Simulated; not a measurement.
# H_Se in CdSe (P6_3mc), charge 0, part 2 of 2

Aim: the structure, spin and electronic states of H_Se in CdSe (P6_3mc) with charge 0. The model is a cell of 72 host atoms with 1 Se taken out and 1 H put in.

Plane-wave PAW DFT, r2SCAN; relaxation and single points of a defect supercell.

So far: The structure; Relaxation, r2SCAN.

## 3. Single point

Level of this step: plane-wave PAW DFT, r2SCAN; single point of a neutral defect supercell on the structure relaxed with r2SCAN; PAW set soft_1.

Defect states can disperse in a cell of this size, so the energy is taken again at a 2×2×2 shifted mesh, on the relaxed structure. This run also reports how far each state near the gap is spread, and the spin density at the nuclei.

The sampling is now a 2×2×2 shifted mesh.

File q0_M1.point/input.yaml:

```yaml
crystal:
  checkpoint: "../q0_M1.relax.run"
  host: checkpoint
basis:
  ecutwfc: 500
  xc_grid: 2
hamiltonian:
  xc: r2scan
  pseudopotentials: { kind: paw, paw: { folder: soft_1 } }
kpoints:
  mp_grid: { grid: [2, 2, 2], shift: [0.5, 0.5, 0.5] }
magnetization:
  spin_polarized: true
  initial_magnetization: 1
  spin_locking: { lock_magnetization: hard }
scf:
  occupations: { method: fermi_dirac, width: 0.01 }
  max_iter: 60
output:
  forces: true
  eigenvalues: true
  charged_corrections:
    epsilon: [8.02, 8.02, 8.09]
    static_epsilon: [11.43, 11.43, 12.09]
    defect_position: [0.555556, 0.444444, 0.437971]
  eigenstates: { localisation: true }
  populations: true
  efg: {}
checkpoint:
  read: "../q0_M1.relax.run"
  write: "../q0_M1.point.run"
  compress: false
  write_wavefunctions: false
  write_every: 100000
```

Run with:

```bash
dft run input.yaml --threads 5 --pin off --max-ram 37683MiB --backend cuda --events-out ev --progress --plain --runs-dir out
```

Numbers of over 12 decimals in the logs are rounded to 6 here.

The log of the run:

```text
[...]
crystal.checkpoint: the structure is that of <dir>, a `relax` run, at its step 14: its result, under r2scan at a charge of 0 e; 72 atoms read, 0 with a starting moment; crystal.structure_sha256 for this input is
Cd: output.efg is read without spin–orbit coupling, which moves field gradients at and beside such atoms by some per cent and up to a factor of two; PAW files take it under magnetization.noncollinear and magnetization.spin_orbit
[...]
concurrent solve slots: 4 of 5 are kept, ahead of what memory takes: no pass of the eigensolver takes more rounds on 4
[...]
GPU FFT provider: cuFFT
GPU libraries: cuBLAS 13.8.2, cuFFT 12.4.0, cuSOLVER 12.3.4
Crystal: 72 atoms, lattice volume = 2079.577 Å³
Basis set: ecut = 500 eV, 52785 PW (Γ), exchange–correlation on 192×192×216 points (8 copies of the dense FFT grid, shifted against one another)
Bands: 770, of which v1, the nominal top of the filled ones, is band 641 counted from 1 (640 counted from 0)
Symmetry: 1 space group operations
[...]
k-points: 4 of 8 (time reversal used)
[...]
Stability of the state it starts from, as read at its close in the collinear treatment: not read, because the mixer in use, unlike msr1, does not test its closes by its own steps (another_mixer); its run was given moments
Starting moments: Σ|m| = 1 μB on 72 of 72 sites; this step starts from the density that it was given
[...]
GPU buffer pool allocated for 995328 grid points (all kernels)
[...]
SCF iter  11: F=-489458.926017 eV  HF=-489458.926017 eV  |F-HF|=2.25e-8  |Δ(HF+E_count)|=   1.81e-7  Δρ=4.96e-7 (↑4.83e-7 ↓4.96e-7)  dr2=1.50e-8  dr2_τ=8.62e-11  dr2_m=3.20e-10  M=1.000 μB ∫|m|=1.114 μB  ethr=3.69e-12  ⟨swp⟩=4.0  Hψ=17709  notcnv=0
SCF 1 converged in 11 iterations: F = -489458.926017 eV  dr2 = 1.50e-8
[...]
this state was not tested for a lower state beside it, because the mixer in use, unlike msr1, does not test its closes by its own steps (another_mixer; see scf.mixing.algorithm and scf.lower_state_search)
SCF converged after 11 iterations
Magnetization: 1.0000 μB (641.0000 up, 640.0000 down)
Absolute magnetization: 1.1246 μB (∫|ρ↑−ρ↓|, with the PAW one-centre terms)
[...]
Per-site moments (μB) at R_I (Å): [(0.000323203, 1.094519), (1.7100298342458874e-5, 1.092833), (0.000647378, 1.094889), [... 69 left out ...]
Free energy (F): -489458.926017 eV
[...]
Internal energy: -489458.926017 eV  (E = F + TS)
E sigma→0 (E₀):  -489458.926017 eV
Fermi energy:    7.811658 (↑ 7.947665, ↓ 7.238992) eV
[...]
--- Forces (eV/Å), atoms counted from 1 ---
  atom   1  Cd     0.01935679    -0.00882348     0.01385930
  atom   2  Cd    -0.01822826     0.00722285    -0.00850108
  [... 9 atoms left out ...]
  atom  12  Se    -0.02732224    -0.00904019    -0.01483387
  [... 16 atoms left out ...]
  atom  29  Cd     0.01559382    -0.00207460     0.02562653
  [... 1 atom left out ...]
  atom  31  Se     0.01107097    -0.02099643    -0.01657215
  [... 2 atoms left out ...]
  atom  34  Cd    -0.01534109     0.00453683     0.01172487
  atom  35  Se     0.01622577    -0.01017144    -0.00440131
  atom  36  H      0.02343044     0.01237327    -0.05306847
  atom  37  Cd     0.01695488    -0.02210778     0.02217988
  [... 21 atoms left out ...]
  atom  59  Se     0.01024514     0.00710686    -0.00871615
  atom  60  Se    -0.03587130     0.01571691    -0.00929901
  atom  61  Cd     0.02856276    -0.00811116     0.02746418
  [... 11 atoms left out ...]
  max |Σ_I F_I| component: 5.92e-3 eV/Å
--- PAW observables at the nuclei: V_zz in 10²¹ V/m², potentials from the cell's mean, atoms counted from 1 ---
  [... 22 lines on atoms farther from the defect left out ...]
  atom  12  Se V_zz =    +5.067860   η = 0.0191   by run symmetry: allowed
            electrostatic potential = -4709.786474 V   contact ρ = 269616.860220 e/Å³   contact ρ_s (e/Å³): all electrons +0.281291, valence +0.267306
  [... 32 lines on atoms farther from the defect left out ...]
  atom  29  Cd V_zz =    +6.048736   η = 0.1994   by run symmetry: allowed
[...]
atom  31  Se V_zz =    +4.363991   η = 0.1837   by run symmetry: allowed
[...]
atom  34  Cd V_zz =    -5.286466   η = 0.4923   by run symmetry: allowed
[...]
atom  35  Se V_zz =    +4.625257   η = 0.4818   by run symmetry: allowed
[...]
atom  36  H  V_zz =    +0.701213   η = 0.1268   by run symmetry: allowed
[...]
atom  37  Cd V_zz =    +8.452435   η = 0.9575   by run symmetry: allowed
[...]
atom  59  Se V_zz =    +4.789763   η = 0.4271   by run symmetry: allowed
[...]
atom  60  Se V_zz =    +4.989231   η = 0.1053   by run symmetry: allowed
[...]
atom  61  Cd V_zz =    -7.442083   η = 0.6018   by run symmetry: allowed
[...]
--- Band table (eV; the first three rows and the last of 8) ---
[...]
[... further k-points left out ...]
--- Löwdin populations: 72 sites ---
  site symbol       q [e]    m [muB]
     0     Cd     18.7373     0.0006
     1     Cd     18.7381     0.0003
  [... 9 atoms left out ...]
    11     Se     17.0843     0.0139
  [... 16 atoms left out ...]
    28     Cd     18.7381     0.0030
  [... 1 atom left out ...]
    30     Se     17.0718     0.0008
  [... 2 atoms left out ...]
    33     Cd     18.7369     0.0014
    34     Se     17.0805     0.0002
    35      H      1.5544     0.0196
    36     Cd     18.9331     0.1915
  [... 21 atoms left out ...]
    58     Se     17.0791     0.0001
    59     Se     17.0828     0.0170
    60     Cd     18.9735     0.2399
  [... 11 atoms left out ...]
  spilling = 0.005028 (of n_electrons = 1281.000000)
```

It took 71 s on 1 × NVIDIA H100 80GB HBM3 with 5 threads of AMD EPYC 7R13 (Zen 3), shared host; peak memory 8.6 GiB.

The column dr2 measures how far the density is from self-consistency, as an energy; F and HF (Harris–Foulkes) agree once it is small.

Under r2SCAN at a 2×2×2 shifted mesh the largest force component on this structure is 0.05 eV/Å.

States next to the filling edge at the first k-point, on the run's own zero (eigenstates.tsv). The participation number counts the atoms that a state is spread over, of 72; bands count from 0.

```tsv
spin	band	energy (eV)	occupation	participation	largest share on	share
down	634	6.024	1.00	40.7	Se40	0.06
down	635	6.057	1.00	45.5	Se48	0.04
down	636	6.093	1.00	45.8	Se32	0.04
down	637	6.114	1.00	45.5	Se15	0.04
down	638	6.224	1.00	45.6	Se52	0.04
down	639	6.276	1.00	46.5	Se72	0.04
down	640	8.155	0.00	9.8	Cd61	0.24
down	641	8.934	0.00	35.8	Cd37	0.11
down	642	8.953	0.00	26.9	Cd29	0.11
down	643	9.134	0.00	37.2	Cd61	0.10
down	644	9.616	0.00	60.1	Cd37	0.04
up	635	6.047	1.00	45.1	Se48	0.04
up	636	6.087	1.00	45.2	Se32	0.04
up	637	6.108	1.00	45.5	Se15	0.04
up	638	6.218	1.00	45.1	Se7	0.04
up	639	6.269	1.00	46.0	Se72	0.04
up	640	7.463	1.00	8.1	Cd61	0.25
up	641	8.803	0.00	26.8	Cd37	0.13
up	642	8.936	0.00	29.0	Cd29	0.11
up	643	9.043	0.00	42.3	Cd61	0.08
up	644	9.566	0.00	56.8	Cd37	0.04
up	645	9.613	0.00	56.2	Cd70	0.04
```

Under r2SCAN at the first k-point of a 2×2×2 shifted mesh, the highest filled state is spin up, spread over 8 of 72 atoms, and the lowest empty one, 0.69 eV above it, is spin down, spread over 10 of 72 atoms.

Valence electrons by atom (Löwdin), nearest atoms first, with the excess over far atoms of the same element, which can also hold differences between inequivalent host sites (the log counts sites from 0):

```tsv
atom	distance from the centre (Å)	electrons	excess
H36	1.00	1.554	-
Cd29	2.44	18.738	0.001
Cd34	2.44	18.737	-0.001
Cd61	2.44	18.974	0.236
Cd37	2.52	18.933	0.196
Se31	4.10	17.072	-0.015
Se59	4.14	17.079	-0.007
Se35	4.16	17.081	-0.006
```

The largest moments in the atoms' spheres: Cd61 0.08, Cd37 0.06, Se68 0.04, Se63 0.03, Se44 0.03, Se39 0.03 μB.

Isotropic hyperfine couplings from the contact spin densities (Fermi contact term with core polarisation, no dipolar part), the largest:

```tsv
atom	isotope	distance from the centre (Å)	contact spin density (e/Å³)	A (MHz)
Cd61	111Cd	2.44	16.9	-2377.4
Cd37	111Cd	2.52	12.5	-1765.4
Se68	77Se	4.41	1.18	150.1
Se63	77Se	4.37	1.17	147.9
Se39	77Se	4.36	1.06	134.0
Se44	77Se	4.41	1.05	133.6
Cd21	111Cd	6.68	0.818	-115.4
Cd29	111Cd	2.44	0.783	-110.5
Cd13	111Cd	6.67	0.759	-107.2
Cd45	111Cd	6.67	0.729	-102.9
```

From the caveats of place-levels on the r2SCAN run of this state at a 2×2×2 shifted mesh, each cut to its opening words:

- charge 0 (1 μB): its displacements don't fall off away from the defect: farther atoms stand 0.049 Å off the host's places
- charge 0 (1 μB): flagged: stability check not made

## 4. Summary of results

```
charge                                                                 : 0
total moment                                                           : 1.00 μB, locked in the input
energy gained in the first finished relaxation of this state as set up : 1.32 eV, from the randomly displaced start
largest displacement from the ideal sites                              : 1.00 Å
neighbours of H36                                                      : Cd 1.92, Cd 1.93, Cd 3.24, Cd 3.25, Se 3.51, Se 3.68, Se 3.72 Å
move of H36 off its site                                               : 1.00 Å
highest filled state at the first k-point                              : spin up, spread over 8 of 72 atoms
lowest empty state at the first k-point                                : 0.69 eV above it, spin down, spread over 10 of 72 atoms
largest contact hyperfine coupling                                     : -2377 MHz (111Cd, Cd61)
```

At charge 0 the cell relaxes by 1.32 eV from its start (a figure that depends in part on that start) in its first finished relaxation; after the last one (r2SCAN) atoms stand up to 1.00 Å from the ideal sites; at the first k-point the highest filled state is spread over 8 of 72 atoms and the lowest empty one lies 0.69 eV above it. place-levels (r2SCAN) holds charge 0 at 1 μB, and puts (+1/0) at 1.90 eV (no change of the lowest state) and (0/−1) at 1.08 eV (no change of the lowest state) above the valence top, with a gap of 1.10 eV. The energy fell by 1.315 eV from the randomly displaced start; against the sites as typed, H36 ends farthest off, by 1.00 Å. H36 ends 1.00 Å from where it was put, so the defect's name tells the start alone. Limits: r2SCAN makes the gap too small and tends to spread out bound carriers; spin–orbit coupling, which can matter with heavy atoms, is left out.

[Logs are printed without paths, hosts, clocks, repeated set-up lines and the standing remarks that a program may print on its own settings, such as how far it seeks lower states.]

[Hosts, paths, dates, database ids (printed as entryN), source tags and the programs' standing remarks are cut or masked in the printed files.]

[A defect's name tells the site on which it was built; relaxed atoms can leave that site.]

[For some hosts the program warned that the k-mesh of the response run may be too coarse for force constants and the static dielectric constant; such warnings are not shown here.]
